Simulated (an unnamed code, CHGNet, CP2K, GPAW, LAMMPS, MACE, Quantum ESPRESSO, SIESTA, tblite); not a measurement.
# Free surface of ionic liquid ethylammonium methanesulfonate at 400 K (95 atoms): one structure in several programs

Aim: run free surface of ionic liquid ethylammonium methanesulfonate at 400 K (95 atoms) in several programs and set results side by side. A plane-wave run serves as the reference.

Calculated with the unnamed code; Kohn-Sham DFT, PBE, PAW, plane waves.

## 1. Set-up

The cell holds 95 atoms: 15 C, 5 N, 55 H, 5 S and 15 O. Its edges and angles: a = 8.964 Å, b = 8.964 Å, c = 21.783 Å, α = 90.0°, β = 90.0°, γ = 90.0°. 5 ethylammonium, 5 methanesulfonate placed at random, at 1.24 g/cm³, as a film with 10 Å of vacuum; overlaps pushed apart, then 10 ps at 440 K with MMFF94 bonds, angles, torsions, charges and radii (Halgren, J. Comput. Chem. 17, 490 (1996)) in harmonic and 12-6 forms; charges of ions scaled by 0.8. Snapshot after 30 ps at 400 K and fixed volume. Vacuum lies along c.

## 2. The reference run

The PAW files are the set soft_2.

input.yaml

```yaml
crystal:
  lattice:
    - [8.96413, 0.0, 0.0]
    - [0.0, 8.96413, 0.0]
    - [0.0, 0.0, 21.78341]
  atoms:
    - { symbol: C, position: [0.93529, 0.00427, 0.8849] }
    - { symbol: C, position: [0.81493, 0.98161, 0.93389] }
    - { symbol: "N", position: [0.86473, 0.04589, 0.99337] }
    - { symbol: H, position: [0.03021, 0.94622, 0.90124] }
    [... 85 atom lines left out ...]
    - { symbol: O, position: [0.77285, 0.86178, 0.29051] }
    - { symbol: O, position: [0.68751, 0.62443, 0.32721] }
    - { symbol: O, position: [0.53215, 0.8417, 0.3404] }
    - { symbol: H, position: [0.71617, 0.79088, 0.44991] }
    - { symbol: H, position: [0.88112, 0.80614, 0.40655] }
    - { symbol: H, position: [0.75232, 0.95321, 0.41334] }
kpoints:
  mp_grid: { grid: [1, 1, 1] }
hamiltonian:
  xc: pbe
scf:
  occupations: { method: fermi_dirac, width: 0.05 }
output:
  forces: true
  eigenvalues: true
  populations: true
```

The run is started by

```
$ dft run input.yaml --threads 4 --pin off --max-ram 8192MiB --backend cpu --events-out ev --progress --plain --runs-dir out
```

The program printed:

```text
[...]
Pseudopotentials: kind: paw
Pseudopotential: C, paw, valence charge 4, recommended cutoff 420 eV (normal), C.paw
Pseudopotential: N, paw, valence charge 5, recommended cutoff 420 eV (normal), N.paw
Pseudopotential: H, paw, valence charge 1, recommended cutoff 420 eV (normal), H.paw
Pseudopotential: S, paw, valence charge 6, recommended cutoff 420 eV (normal), S.paw
Pseudopotential: O, paw, valence charge 6, recommended cutoff 420 eV (normal), O.paw
[...]
Crystal: 95 atoms, lattice volume = 1750.420 Å³
Basis set: ecut = 420 eV, 34105 PW (Γ), exchange–correlation on 120×120×300 points (8 copies of the dense FFT grid, shifted against one another)
Bands: 225, of which v1, the nominal top of the filled ones, is band 130 counted from 1 (129 counted from 0)
Symmetry: 1 space group operations
Space group: P1 (ITA 1), of the structure as read, at distance tolerance 1.2e-4 Å
k-points: 1
[...]
Initial density: superposition of atomic densities (neutral atoms: chi_scale 0, normalization atom), corrected by the library's trained network
Initial wavefunctions: pseudopotential atomic-orbital guess
[...]
SCF iter   1: F=—  HF=-19583.960848 eV  |F-HF|=—  |Δ(HF+E_count)|=         —  Δρ=3.58e-3  dr2=2.67e-1  ethr=1.77e-3  ⟨swp⟩=5.0  Hψ=1001  notcnv=0  defer=74
preconditioner: auto → Resta (q_TF=auto, 1.985 Å⁻¹)  ε∞=1.9  [insulator: Δε(μ)=4.641 eV  Ē_g=15.123 eV  σ=0.050 eV  W_gap=1.00  n_scr=220 (ndim 8)  ℏωp=14.0 eV  f_vac=0.525  D(μ)=0.00/eV (n_scr^D=0)  ε∞_Penn≈1.9  vacuum switching on, ρ_ref=1.7e-2 e/Å³]
[...]
SCF iter   8: F=—  HF=-19583.901229 eV  |F-HF|=—  |Δ(HF+E_count)|=   1.37e-6  Δρ=3.21e-6  dr2=1.12e-7  ethr=5.20e-10  ⟨swp⟩=2.0  Hψ=255  notcnv=0  defer=90
SCF iter   9: F=-19583.901229 eV  HF=-19583.901229 eV  |F-HF|=3.71e-9  |Δ(HF+E_count)|=   1.86e-7  Δρ=1.36e-6  dr2=2.44e-8  ethr=3.85e-11  ⟨swp⟩=18.0  Hψ=1647  notcnv=0
SCF 1 converged in 9 iterations: F = -19583.901229 eV  dr2 = 2.44e-8
[...]
SCF converged after 9 iterations
Free energy (F): -19583.901229 eV
Harris-Foulkes:  -19583.901229 eV  (|F-HF|=3.71e-9)
Internal energy: -19583.901229 eV  (E = F + TS)
E sigma→0 (E₀):  -19583.901229 eV
Fermi energy:    -0.379180 eV
--- Per-component energies (eV) ---
[...]
Σ components = -19583.901229   (vs F -19583.901229, Δ=0.00e0)
--- Forces (eV/Å), atoms counted from 1 ---
  atom   1  C     -1.07232468     1.50205771     1.12183641
  atom   2  C     -0.18951066    -0.28867792     0.63144239
  atom   3  N     -0.66433864    -0.19520740    -0.38251170
  atom   4  H      1.27418911    -0.68523107     0.12432518
[...]
atom  95  H      0.16238116     0.05034205    -0.37499491
  max |Σ_I F_I| component: 5.12e-5 eV/Å
--- Band table (eV) ---
  k-point 0: bands = ["-25.7286", "-25.6134", "-25.1609", "-25.1140", [... 209 levels ...], "7.2505", "7.2883", "7.3366", "7.3697", "7.3941", "7.4775", "7.5189", "7.5394", "7.6589", "7.6852", "7.7138", "7.7551"]
--- Löwdin populations: 95 sites ---
  site symbol       q [e]
     0      C      4.4666
     1      C      4.1641
     2      N      5.3396
[...]
94      H      0.7860
  spilling = 0.019063 (of n_electrons = 260.000000)
```

It took 14 s on 4 threads of Arm Neoverse V2, shared host; peak memory 1.6 GiB; 54 s of CPU time.

Reading the cycles: dr2 is the Hartree energy of the density residual (eV), the measure of convergence; HF is the Harris–Foulkes estimate of the energy, which meets the free energy F at convergence.

Read from the output:

```
free energy                                      : -19583.9012 eV
free energy per atom                             : -206.1463 eV/atom
SCF cycles                                       : 9
r.m.s. force component                           : 1.199 eV/Å
longest force                                    : 6.798 eV/Å
Fermi energy                                     : -0.3792 eV
gap (highest filled to lowest empty level) : 4.432 eV
spilling of the projection                       : 0.01906
```

Length of the force by element:

```
element  coordination  atoms  mean length of the force (eV/Å)  spread  least  most
      C           all     15                             2.14    1.30  0.418  5.62
      H           all     55                             1.13   0.750  0.126  4.04
      N           all      5                             1.67   0.697  0.791  2.87
      O           all     15                             2.17   0.912   1.08  4.07
      S           all      5                             4.60    1.30   3.23  6.80
```

Löwdin charges by element (they lack the spilled electrons, 0.052 e an atom on average):

```
element  coordination  atoms  mean charge (e)  spread   least    most
      C           all     15           -0.442   0.219  -0.711  -0.139
      H           all     55            0.247  0.0598   0.154   0.361
      N           all      5           -0.346  0.0108  -0.365  -0.337
      O           all     15           -0.804  0.0164  -0.836  -0.777
      S           all      5             2.36  0.0158    2.34    2.39
```

The levels nearest the highest filled one (over half full), pooled over k-points and spins:

```
level less the highest filled one (eV)  occupation
                                -0.903           2
                                -0.800           2
                                -0.784           2
                                -0.192           2
                                -0.175           2
                                     0           2
                                  4.43           0
                                  4.69           0
                                  5.07           0
                                  5.50           0
                                  5.71           0
                                  5.91           0
```

## 3. The ladder

The programs:
- CHGNet: machine-learned potential, published weights.
- GPAW 26.7.0: PAW with atomic orbitals (LCAO), plane waves or a real-space grid of spacing h.
- MACE: machine-learned potential, published weights.
- Quantum ESPRESSO 7.5: plane waves; labels (QE) give functional, pseudopotential set and cutoffs of waves/density.
- SIESTA 5.4.2: numerical atomic orbitals, whose automatically made sets are far from complete, with PseudoDojo norm-conserving potentials that we converted to its format (checked against plane waves on the same files for H, C, O, Si, Ge and Ca alone); labels give functional, basis size, energy shift and mesh cutoff.
- tblite 0.8.0: extended tight binding, driven from Python.

All use the same cell and atoms; the electronic-structure runs use the same k-mesh, and an electronic temperature of 580 K (0.05 eV) where levels are smeared.

Differences are against the plane-wave reference, forces as r.m.s. over components; share is that over the reference's r.m.s. force, slope the least-squares factor from reference forces to these. Total energies of different programs have different zeros and aren't compared.

```
                                            run  Δ force, r.m.s. (meV/Å)  share (%)  slope  Δ gap (eV)  cores  CPU time  memory (GiB)
                                      reference                        -          -      -           -      4      54 s           1.6
                         CHGNet 0.3.0 potential                      185       15.4  0.902           -      -         -             -
                        CHGNet r2SCAN potential                      344       28.7  0.775           -      -         -             -
                   GPAW LDA, LCAO dzp, h 0.18 Å                      548       45.7  1.220       0.567      -         -             -
                   GPAW PBE, LCAO dzp, h 0.18 Å                      554       46.2  1.262       0.712      -         -             -
      GPAW PBE, LCAO sz(dzp), h 0.18 Å (coarse)                     3885        324  2.512      -0.299      -         -             -
     GPAW PBE, LCAO szp(dzp), h 0.18 Å (coarse)                     1494        125  1.317       0.066      -         -             -
                    MACE MP-0b2 small potential                      123       10.3  0.940           -      -         -             -
QE PBE+D3(BJ), sssp-1.3.0-efficiency, 60/480 Ry                     22.8       1.90  1.008     -0.0069      -         -             -
       QE PBE, sssp-1.3.0-efficiency, 60/480 Ry                     19.9       1.66  1.009     -0.0069      -         -             -
    SIESTA PBE, DZP, shift 0.01 Ry, mesh 500 Ry                      419       34.9  1.177       0.814      -         -             -
    SIESTA PBE, DZP, shift 0.02 Ry, mesh 500 Ry                      371       30.9  1.127       0.948      -         -             -
                                tblite GFN1-xTB                      229       19.1  0.908           -      -         -             -
                                tblite GFN2-xTB                      311       26.0  0.828           -      -         -             -
```

Rows marked coarse were listed beforehand as settings not expected to be converged; some can still land near the reference.

CPU time is summed over cores on a shared host, where runs went side by side, so it is rough.

Runs without a result: CP2K PBE, TZV2P-UZH, 600/50 Ry, OT DIIS (not converged, the SCF not settling).

Mean charges by element (e), by run and scheme:

```
                                        run     scheme      C      N      H      S      O
                                  reference     Löwdin  -0.44  -0.35  +0.25  +2.36  -0.80
SIESTA PBE, DZP, shift 0.01 Ry, mesh 500 Ry  Hirshfeld  -0.06  +0.02  +0.05  +0.39  -0.25
SIESTA PBE, DZP, shift 0.02 Ry, mesh 500 Ry  Hirshfeld  -0.03  +0.06  +0.04  +0.38  -0.25
                            tblite GFN1-xTB   Mulliken  -0.02  -0.26  +0.11  +0.58  -0.49
                            tblite GFN2-xTB   Mulliken  -0.09  -0.17  +0.12  +1.08  -0.64
```

The reference's Löwdin charges lack the electrons that the projection spills, 0.052 e an atom on average.

## 4. Outcome

```json
{
  "reference r.m.s. force component": "1.20 eV/Å",
  "nearest in forces": "QE PBE, sssp-1.3.0-efficiency, 60/480 Ry, 1.7 %",
  "farthest in forces": "GPAW PBE, LCAO sz(dzp), h 0.18 Å (coarse), 324 %"
}
```

In words: PBE on plane waves or a grid with other potentials, cutoffs or grids, coarse settings apart, differs from the reference by 1.7 % (QE PBE, sssp-1.3.0-efficiency, 60/480 Ry) of the r.m.s. force; this holds the reference's own error, so differences of a few per cent don't tell which side is nearer the exact PBE result (QE's 60 Ry are 816 eV, against the reference's 420 eV). The PBE runs in local orbitals, coarse settings apart, differ by 31 % (SIESTA PBE, DZP, shift 0.02 Ry, mesh 500 Ry) to 46 % (GPAW PBE, LCAO dzp, h 0.18 Å); basis, grid and potentials can all enter. Tight binding differs by 19 % (tblite GFN1-xTB) to 26 % (tblite GFN2-xTB); it is another model, with fitted parameters of its own, and the xTB methods hold dispersion. Machine-learned potentials differ by 10 % (MACE MP-0b2 small potential) to 29 % (CHGNet r2SCAN potential); they were trained on other programs' data, some at another functional. Rows with another functional or a dispersion term differ by 1.9 % (QE PBE+D3(BJ), sssp-1.3.0-efficiency, 60/480 Ry) to 46 % (GPAW LDA, LCAO dzp, h 0.18 Å), which mixes the change of model with differences of basis and potentials. Runs with settings chosen to be coarse differ by 125 % (GPAW PBE, LCAO szp(dzp), h 0.18 Å) to 324 % (GPAW PBE, LCAO sz(dzp), h 0.18 Å), their programs' other errors included. SIESTA PBE, DZP, shift 0.01 Ry, mesh 500 Ry stiffens the forces by a factor of 1.18 while following their directions (correlation 0.969); the slopes of the 2 SIESTA runs lie between 1.13 and 1.18. At the same functional, gaps differ from the reference's 4.43 eV by between -0.30 and +0.95 eV. A likely cause of the wide gaps: compact atomic orbitals describe empty levels worse than filled ones. Charges hang on model, scheme and program or settings: among these rows the mean for S runs from +0.38 to +2.36 e. In the reference: filled and empty levels are parted by 4.43 eV (at Γ alone); a semilocal functional tends to put such gaps too low. In the reference: mean Löwdin charges: C -0.44, H +0.25, N -0.35, O -0.80, S +2.36 e (they miss 1.9 % of the electrons, so they add up to more than the cell's charge). Periodic xTB results under one method name differ between programs and library versions. With short bonds to hydrogen, sets of potentials differ among themselves by several per cent in forces even at converged cutoffs, so the reference isn't exact here either. Machine-learned potentials mimic data converged in k, so the reference's own k-point error enters their differences. The network of contacts between molecules at the start is that of the classical potential that made the cell, and needn't be the one that DFT or experiment would give. The reference's PBE has no dispersion term, which matters for the binding between molecules or layers. The electronic-structure runs sample only Γ, in a cell whose shortest periodic width is 9 Å.

[Also dropped from logs without a mark: logging warnings of Python, and SIESTA's first energy breakdown and zero terms.]

[Logs are printed without paths, hosts, clocks, repeated set-up lines and the standing remarks that a program may print on its own settings, such as how far it seeks lower states.]

[Hosts, paths, dates, database ids (printed as entryN), source tags and the programs' standing remarks are cut or masked in the printed files.]

[The MMFF94 radii named for the starting cell were scaled by 0.96; in molecules described by MMFF94, hydrogen bound to N, O or S took a small fixed 12-6 site in their place.]
